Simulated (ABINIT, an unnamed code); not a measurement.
# K2H6Pt (Fm-3m): one GW calculation in two programs, part 2 of 3

At matched settings, how closely do two programs agree for K2H6Pt (Fm-3m)?

ABINIT 10.8.3 and the unnamed code; LDA and many-body steps on it, plane waves. Known limits of the many-body steps: not at the basis limit; no spin polarisation; d states lean on the start; no spin-orbit coupling; coarse k mesh.

So far. Step 3 (Screening, 2×2×2 mesh, 109 bands, screening to 114.3 eV): Local fields lower ε∞ by 22 %. On a Γ-centred mesh this coarse the value itself is usually too large, while a short band sum pulls it down. Step 4 (ABINIT, norm-conserving, Godby-Needs plasmon pole): The gap on the mesh goes from 3.72 eV to 6.07 eV, a correction of +2.35 eV.

### 6. ABINIT, norm-conserving, contour deformation

This step: G0W0 on LDA, plane waves, norm-conserving pseudopotentials.

Contents of run.abi:

```
acell 3*1.0 Angstrom
rprim 
  0.000000000000 4.060020550000 4.060020550000
  4.060020550000 0.000000000000 4.060020550000
  4.060020550000 4.060020550000 0.000000000000
ntypat 3
znucl 19 1 78
natom 9
typat 1 1 2 2 2 2 2 2 3
xred 
  0.750000000000 0.750000000000 0.750000000000
  0.250000000000 0.250000000000 0.250000000000
  0.797862200000 0.797862200000 0.202137800000
  0.202137800000 0.797862200000 0.202137800000
  0.797862200000 0.202137800000 0.202137800000
  0.202137800000 0.202137800000 0.797862200000
  0.797862200000 0.202137800000 0.797862200000
  0.202137800000 0.797862200000 0.797862200000
  0.000000000000 0.000000000000 0.000000000000
pp_dirpath "pseudos"
pseudos "K.upf, H.upf, Pt.upf"
ecut 34
ngkpt 2 2 2
nshiftk 1
shiftk 0 0 0
kptopt 1
chksymbreak 0
istwfk *1
occopt 1
irdwfk 1
optdriver 4
nband 109
gwcalctyp 2
ecutsigx 34
symsigma 1
nkptgw 3
kptgw 
  0.5000000000 0.0000000000 0.0000000000
  0.5000000000 0.5000000000 0.0000000000
  0.0000000000 0.0000000000 0.0000000000
bdgw 
  20 23
  20 23
  19 24
ecuteps 4.2
irdscr 1
indata_prefix "in"
outdata_prefix "out"
tmpdata_prefix "tmp"
```

Launch:

```
> OMP_NUM_THREADS=1 mpirun -n 4 abinit run.abi > log
```

The log of the run:

```text
.Version 10.8.3 of ABINIT. v10.8.2 released Aug 2026.

 Symmetries : space group Fm -3 m (#225); Bravais cF (face-center cubic)
[... echo of the input left out ...]
== DATASET  1 ==================================================================
-   mpi_nproc: 4, omp_nthreads: 1 (-1 if OMP is not activated)

--- !DatasetInfo
iteration_state: {dtset: 1, }
dimensions: {natom: 9, nkpt: 3, mband: 109, nsppol: 1, nspinor: 1, nspden: 1, mpw: 8609, }
cutoff_energies: {ecut:  34.0, pawecutdg:  -1.0, }
electrons: {nelect:   4.20000000E+01, charge:   0.00000000E+00, occopt:   1.00000000E+00, tsmear:   1.00000000E-02, }

 SIGMA: Calculation of the GW corrections

 Based on a program developped by R.W. Godby, V. Olevano, G. Onida, and L. Reining.
 Incorporated in ABINIT by V. Olevano, G.-M. Rignanese, and M. Torrent.
.Using double precision arithmetic ; gwpc =  8

[... cell and pseudopotentials left out ...]
--------------------------------------------------------------------------------

 ==== K-mesh for the wavefunctions ====
 Number of points in the irreducible wedge :     3
[... list of points left out ...]
 Together with 48 symmetry operations and time-reversal symmetry
 yields     8 points in the full Brillouin Zone.

 ==== Q-mesh for screening function ====
 Number of points in the irreducible wedge :     3
[... list of points left out ...]
 Together with 48 symmetry operations and time-reversal symmetry
 yields     8 points in the full Brillouin Zone.

 vcoul_init : cutoff-mode = AUXILIARY_FUNCTION
 q-points for optical limit:   1
     1)      0.000010    0.000020    0.000030
 setmesh: FFT mesh size selected  =    60x   60x   60
          total number of points  =       216000

 Number of electrons calculated from density =   42.0000; Expected =   42.0000
[...]
Perturbative Calculation

--- !SelfEnergy_ee
iteration_state: {dtset: 1, }
kpoint     : [   0.500,    0.000,    0.000, ]
spin       : 1
KS_gap     :    5.469
QP_gap     :    8.038
Delta_QP_KS:    2.569
data: !SigmaeeData |
     Band     E0 <VxcDFT>   SigX SigC(E0)      Z dSigC/dE  Sig(E)    E-E0       E
       20   0.204 -11.659 -14.635   1.908   0.794  -0.259 -12.507  -0.849  -0.645
       20   0.000   0.000   0.000   0.000   0.000   0.000   0.000   0.000   0.000
       21   0.204 -11.659 -14.635   1.908   0.794  -0.259 -12.507  -0.849  -0.645
[...]
--- !SelfEnergy_ee
iteration_state: {dtset: 1, }
kpoint     : [   0.500,    0.500,    0.000, ]
spin       : 1
KS_gap     :    3.838
QP_gap     :    6.143
Delta_QP_KS:    2.304
data: !SigmaeeData |
     Band     E0 <VxcDFT>   SigX SigC(E0)      Z dSigC/dE  Sig(E)    E-E0       E
[...]
--- !SelfEnergy_ee
iteration_state: {dtset: 1, }
kpoint     : [   0.000,    0.000,    0.000, ]
spin       : 1
KS_gap     :    5.219
QP_gap     :    7.346
Delta_QP_KS:    2.127
data: !SigmaeeData |
     Band     E0 <VxcDFT>   SigX SigC(E0)      Z dSigC/dE  Sig(E)    E-E0       E
[...]
24   6.121 -12.607  -7.789  -2.412   0.818  -0.222 -10.638   1.969   8.089
       24   0.000   0.000   0.000  -0.002   0.000   0.000  -0.001  -0.001  -0.001

 New Fermi energy :        8.644960E-02 Ha ,    2.352414E+00 eV

 === QP Band Gaps ===
  >>>> For spin  1
   Minimum direct gap =   6.1425 [eV], located at k-point      :   0.5000  0.5000  0.0000
   Fundamental gap    =   5.9770 [eV], Top of valence bands at :   0.5000  0.0000  0.0000
                                       Bottom of conduction at :   0.5000  0.5000  0.0000

== END DATASET(S) ==============================================================
================================================================================

 -outvars: echo values of variables after computation  --------
           etotal      0.0000000000E+00
            nband         109
             nkpt           3
          spgroup         225
 [... the other variables as echoed above ...]

 Calculation completed.
```

Hardware: 4 MPI ranks of Arm Neoverse V1, shared host.

This step gave:

| Item | Value |
| --- | --- |
| G0W0 gap on the points computed | 5.977 eV |
| starting gap on the mesh | 3.719 eV |
| k of the valence top | 0.5, 0, 0 |
| k of the conduction bottom | 0.5, 0.5, 0 |
| Z at the valence top | 0.794 |
| Z at the conduction bottom | 0.829 |
| least direct G0W0 gap on the computed points | 6.143 eV |

Against G0W0 in ABINIT (2×2×2 mesh, 109 bands, screening to 114.3 eV, Godby-Needs plasmon pole), the gap moves by −0.089 eV.

### 7. The unnamed code, norm-conserving, Godby-Needs plasmon pole

This step: unnamed code; G0W0 on LDA, plane waves, norm-conserving pseudopotentials.

G0W0 replaces the xc potential by the self-energy, built once from these orbitals. Only a window of levels is corrected, while the sums run over the empty bands that the input names.

Contents of input.yaml:

```yaml
crystal:
  lattice:
    - [0.0, 4.06002055, 4.06002055]
    - [4.06002055, 0.0, 4.06002055]
    - [4.06002055, 4.06002055, 0.0]
  atoms:
    - { symbol: K, position: [0.75, 0.75, 0.75] }
    - { symbol: K, position: [0.25, 0.25, 0.25] }
    - { symbol: H, position: [0.7978622, 0.7978622, 0.2021378] }
    - { symbol: H, position: [0.2021378, 0.7978622, 0.2021378] }
    - { symbol: H, position: [0.7978622, 0.2021378, 0.2021378] }
    - { symbol: H, position: [0.2021378, 0.2021378, 0.7978622] }
    - { symbol: H, position: [0.7978622, 0.2021378, 0.7978622] }
    - { symbol: H, position: [0.2021378, 0.7978622, 0.7978622] }
    - { symbol: Pt, position: [0.0, 0.0, 0.0] }
kpoints:
  mp_grid: { grid: [2, 2, 2] }
hamiltonian:
  xc: lda
  pseudopotentials: { kind: nc, accuracy: standard }
scf:
  occupations: { method: fixed }
gw:
  n_empty_bands: 88
  ecut_chi: 114.29
  qp_bands: [v2, c2]
  qp_kpoints: [[0.5, 0.0, 0.0], [0.5, 0.5, 0.0], [0.0, 0.0, 0.0]]
  screening: { model: godby_needs }
  pair_densities: pseudo
  plasmon_pole_fit_frequency: 20.8005
basis:
  ecutwfc: 925.19
```

Launch:

```
> dft run input.yaml --threads 4 --pin off --max-ram 7372MiB --backend cpu --events-out ev --progress --plain --runs-dir out
```

The log of the run:

```text
Warning: basis.ecutwfc = 925.19 eV is below the records' recommended 1142.878222 eV, and the density's cutoff is lower with it unless basis.ecutrho_ratio is high enough to keep the records' density cutoff: compare with a run at a higher cutoff
Engine: dft, aarch64-unknown-linux-gnu
Pseudopotentials: kind: nc
Pseudopotential: K, nc, valence charge 9, recommended cutoff 979.609905 eV (normal), K.nc.paw (PseudoDojo's, or run here from an input of PseudoDojo's; its table is named by hamiltonian.pseudopotentials.accuracy)
Pseudopotential: H, nc, valence charge 1, recommended cutoff 1006.821291 eV (normal), H.nc.paw (PseudoDojo's, or run here from an input of PseudoDojo's; its table is named by hamiltonian.pseudopotentials.accuracy)
Pseudopotential: Pt, nc, valence charge 18, recommended cutoff 1142.878222 eV (normal), Pt.nc.paw (PseudoDojo's, or run here from an input of PseudoDojo's; its table is named by hamiltonian.pseudopotentials.accuracy)
Functional definition: SPW92
  exchange = slater_x
  correlation = pw_c
Crystal: 9 atoms, lattice volume = 133.849 Å³
Basis set: ecut = 925.19 eV, 8609 PW (Γ)
Bands: 30, of which v1, the nominal top of the filled ones, is band 21 counted from 1 (20 counted from 0)
Symmetry: 48 space group operations
Space group: Fm-3m (ITA 225), of the structure as read, at distance tolerance 5.1e-5 Å
k-points: 3 of 8
Non-local potential: K, projectors of the file, l = 0: 2, l = 1: 2, l = 2: 2
Non-local potential: H, projectors of the file, l = 0: 2, l = 1: 1
Non-local potential: Pt, projectors of the file, l = 0: 2, l = 1: 2, l = 2: 2, l = 3: 2
Initial density: superposition of atomic densities (chi_scale 0.1, normalization cell, long waves kept (reshape's long-wave potential 0.00 eV rms))
Initial wavefunctions: pseudopotential atomic-orbital guess
Functional: x = slater, c = lda
SCF iter   1: F=—  HF=-5291.191548 eV  |F-HF|=—  |Δ(HF+E_count)|=         —  Δρ=1.52e-1  dr2=4.30e1  ethr=3.10e-3  ⟨swp⟩=6.7  Hψ=393  notcnv=0  defer=19
preconditioner: auto → Resta (q_TF=auto, 2.249 Å⁻¹)  ε∞=2.9  [insulator: Δε(μ)=2.113 eV  Ē_g=12.904 eV  n_scr=26 (ndim 8)  ℏωp=17.6 eV  f_vac=0.011  ε∞_Penn≈2.9]
SCF iter   2: F=—  HF=-5283.919686 eV  |F-HF|=—  |Δ(HF+E_count)|=    7.27e0  Δρ=5.62e-2  dr2=7.02e0  ethr=3.10e-3  ⟨swp⟩=5.3  Hψ=318  notcnv=0  defer=19
SCF iter   3: F=—  HF=-5282.253912 eV  |F-HF|=—  |Δ(HF+E_count)|=    1.67e0  Δρ=1.88e-2  dr2=5.12e-1  ethr=3.10e-3  ⟨swp⟩=3.0  Hψ=190  notcnv=0  defer=20
SCF iter   4: F=—  HF=-5282.127218 eV  |F-HF|=—  |Δ(HF+E_count)|=   1.27e-1  Δρ=8.29e-3  dr2=1.81e-1  ethr=1.22e-3  ⟨swp⟩=2.7  Hψ=147  notcnv=0  defer=21
SCF iter   5: F=—  HF=-5282.089670 eV  |F-HF|=—  |Δ(HF+E_count)|=   3.75e-2  Δρ=3.04e-3  dr2=2.27e-2  ethr=4.30e-4  ⟨swp⟩=2.7  Hψ=100  notcnv=0  defer=20
SCF iter   6: F=—  HF=-5282.086305 eV  |F-HF|=—  |Δ(HF+E_count)|=   3.36e-3  Δρ=5.86e-4  dr2=9.01e-4  ethr=5.40e-5  ⟨swp⟩=3.7  Hψ=122  notcnv=0  defer=20
SCF iter   7: F=—  HF=-5282.086265 eV  |F-HF|=—  |Δ(HF+E_count)|=   4.06e-5  Δρ=2.43e-4  dr2=1.62e-4  ethr=2.14e-6  ⟨swp⟩=2.0  Hψ=160  notcnv=0  defer=21
SCF iter   8: F=—  HF=-5282.086230 eV  |F-HF|=—  |Δ(HF+E_count)|=   3.42e-5  Δρ=7.59e-5  dr2=1.65e-5  ethr=3.86e-7  ⟨swp⟩=2.0  Hψ=104  notcnv=0  defer=19
SCF iter   9: F=—  HF=-5282.086228 eV  |F-HF|=—  |Δ(HF+E_count)|=   2.50e-6  Δρ=1.00e-5  dr2=2.74e-7  ethr=3.94e-8  ⟨swp⟩=2.0  Hψ=116  notcnv=0  defer=18
SCF iter  10: F=-5282.086228 eV  HF=-5282.086228 eV  |F-HF|=2.17e-10  |Δ(HF+E_count)|=   1.23e-8  Δρ=8.87e-7  dr2=7.01e-10  ethr=2.38e-10  ⟨swp⟩=18.0  Hψ=655  notcnv=0
SCF 1 converged in 10 iterations: F = -5282.086228 eV  dr2 = 7.01e-10
NSCF: frozen V_eff on 3 k-points
G₀W₀ screening: q 1/3
[... further progress lines ...]
NSCF: frozen V_eff on 1 k-points
NSCF: frozen V_eff on 1 k-points
SCF converged after 10 iterations
Free energy (F): -5282.086228 eV
Harris-Foulkes:  -5282.086228 eV  (|F-HF|=2.17e-10)
Internal energy: -5282.086228 eV  (E = F + TS)
E sigma→0 (E₀):  -5282.086228 eV
Fermi energy:    1.588389 eV
--- Per-component energies (eV) ---
  E_band       = -708.352424
  E_kinetic    = 1651.399514
  E_local      = -5497.083283  (includes V_loc(G=0)·N_el)
  E_nonlocal   = 435.206205
  E_hartree    = 1778.939827
  E_xc         = -1036.918607
  E_vxc        = -855.753658  (∫ρ·V_xc dr)
  E_ewald      = -2613.629884
  E_smearing   = -0.000000  (= −TS)
  E_closure    = 0.000000  (closes the sum)
  Σ components = -5282.086228   (vs F -5282.086228, Δ=0.00e0)
--- Band table (eV) ---
  k-point 0: bands = [... 17 lower, 0.7393, 1.3449, 1.3449, 1.3449, 6.5522, 7.4898, 7.4898, 10.3707, ... 5 higher]
  k-point 1: bands = [... 17 lower, 0.7410, 0.7410, 1.5884, 1.5884, 7.0427, 7.0427, 8.0800, 8.2974, ... 5 higher]
  k-point 2: bands = [... 17 lower, 0.7522, 0.7522, 1.4680, 1.4680, 5.2927, 7.9829, 8.8330, 8.8550, ... 5 higher]
--- G₀W₀: ω_p = 20.8005 eV, 8 q-points, 88 empty bands' worth ---
  eigenvalues of the whole cell's RPA ε∞ on this k-mesh (on a slab, of 1 + 4πα/V) = 3.0142, 3.0142, 3.0142; static W/v taken at q = 0 is 0.331765
  GN-PPA: 332864/1108249 pairs with Re ω̃² < 0 across q-mesh
  bands read: the sum over 109 bands ends inside a degenerate multiplet in 1 slot, whose members it reads at an even weight; the widest, k=1: bands 109 to 110 (counted from 1) at 1/2 each
    ik  band        ε_KS         Σx   Σc(E_QP)       V_xc       Z   E_QP_lin       E_QP  E_QP is
     0    20      1.3449   -14.9391     2.3873   -11.3146  0.8105     0.0971     0.1077  root
     0    21      1.3449   -14.9391     2.3873   -11.3146  0.8105     0.0971     0.1077  root
     0    22      6.5522    -3.5055    -3.2274    -7.8232  0.8504     7.6502     7.6424  root
     0    23      7.4898    -7.7807    -3.0198   -12.5989  0.8324     9.3109     9.2882  root
     1    20      1.5884   -15.2783     2.3983   -11.6508  0.8115     0.3488     0.3592  root
     1    21      1.5884   -15.2783     2.3983   -11.6508  0.8115     0.3488     0.3592  root
     1    22      7.0427    -7.5029    -2.8721   -11.9236  0.8333     8.6074     8.5913  root
     1    23      7.0427    -7.5029    -2.8721   -11.9236  0.8333     8.6074     8.5913  root
     2    20      1.4680   -15.2691     2.4061   -11.5859  0.8117     0.1791     0.1909  root
     2    21      1.4680   -15.2691     2.4061   -11.5859  0.8117     0.1791     0.1909  root
     2    22      5.2927    -6.4001    -2.6432   -10.2659  0.8418     6.5243     6.5154  root
     2    23      7.9829    -4.8380    -3.2530    -9.6035  0.8471     9.5112     9.4953  root
```

Elapsed: 5.3 s, on 4 threads; peak memory 0.69 GiB; 19 s of CPU time.

This step gave:

```yaml
g0w0_gap_on_the_points_computed: 6.156 eV
starting_gap_on_the_mesh: 3.704 eV
z_at_the_valence_top: 0.8115
z_at_the_conduction_bottom: 0.8418
k_of_the_valence_top: 0, 0, -0.5
k_of_the_conduction_bottom: 0, -0.5, -0.5
gap_by_the_linearised_equation: 6.175 eV
```

Against G0W0 in ABINIT (2×2×2 mesh, 109 bands, screening to 114.3 eV, Godby-Needs plasmon pole), the gap moves by +0.090 eV.

[end of part 2 of 3]

[Paths, hosts, dates, memory and timing lines, banners, echoed tables and standing remarks are left out of the program output.]

[Logs are printed without paths, hosts, clocks, repeated set-up lines and the standing remarks that a program may print on its own settings, such as how far it seeks lower states.]

[Runs of the session that timed out or met a known fault of the program may be left out.]

[Hosts, paths, dates, database ids (printed as entryN), source tags and the programs' standing remarks are cut or masked in the printed files.]

[G0W0 gaps are taken among the corrected bands and points alone; a level outside them can change the order at an edge.]

[Where the unnamed code stands beside ABINIT at settings called matched, ABINIT's density can come from a denser mesh and the files from another edition; pairs whose starting gaps differed by over 0.03 eV were left out, so agreement reads better than it is.]
